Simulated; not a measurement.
# Direct or indirect: WS2 sheet (P-6m2)

```
CELL_PARAMETERS angstrom
3.18737 0.00000 0.00000
-1.59368 2.76034 0.00000
0.00000 0.00000 18.14000
ATOMIC_POSITIONS crystal
W 0.00000 0.00000 0.50000
S 0.66667 0.33333 0.41338
S 0.66667 0.33333 0.58662
```

Method: PBE, independent particles, without spin-orbit coupling, line width 0.05 eV (Gaussian). The band structure gives a fundamental gap of 1.81 eV. The spectrum of vertical transitions near the edge:

```tsv
E (eV)	absorbance (%), E ∥ xy
1.32	0.00
1.44	0.00
1.56	0.00
1.68	0.00
1.80	1.75
1.92	4.32
2.04	4.22
2.16	4.15
2.28	4.14
2.40	4.18
2.52	4.29
2.64	8.30
2.76	18.94
2.88	17.47
3.00	26.26
```

Is the gap direct or indirect, and about where do vertical transitions set in?

Direct: the band path has its least direct gap at the fundamental one, 1.81 eV, and the curves rise from there. Lines are broadened by 0.05 eV, which spreads the edge.

Note: cells built here by substitution need not match a known phase.

Wall times of the underlying runs (PBE, WS2, 3 atoms, cutoff 420 eV), all on 4 threads of Arm Neoverse V2, shared host:

| run | k-mesh | dense mesh | wall time |
| --- | --- | --- | --- |
| cell relaxation | 9×9×1 | – | 8.1 s |
| SCF and bands | 10×10×1 | – | 3.8 s |
| SCF and optical response | 10×10×1 | 18×18×1 | 28 s |

[Logs are printed without paths, hosts, clocks, repeated set-up lines and the standing remarks that a program may print on its own settings, such as how far it seeks lower states.]
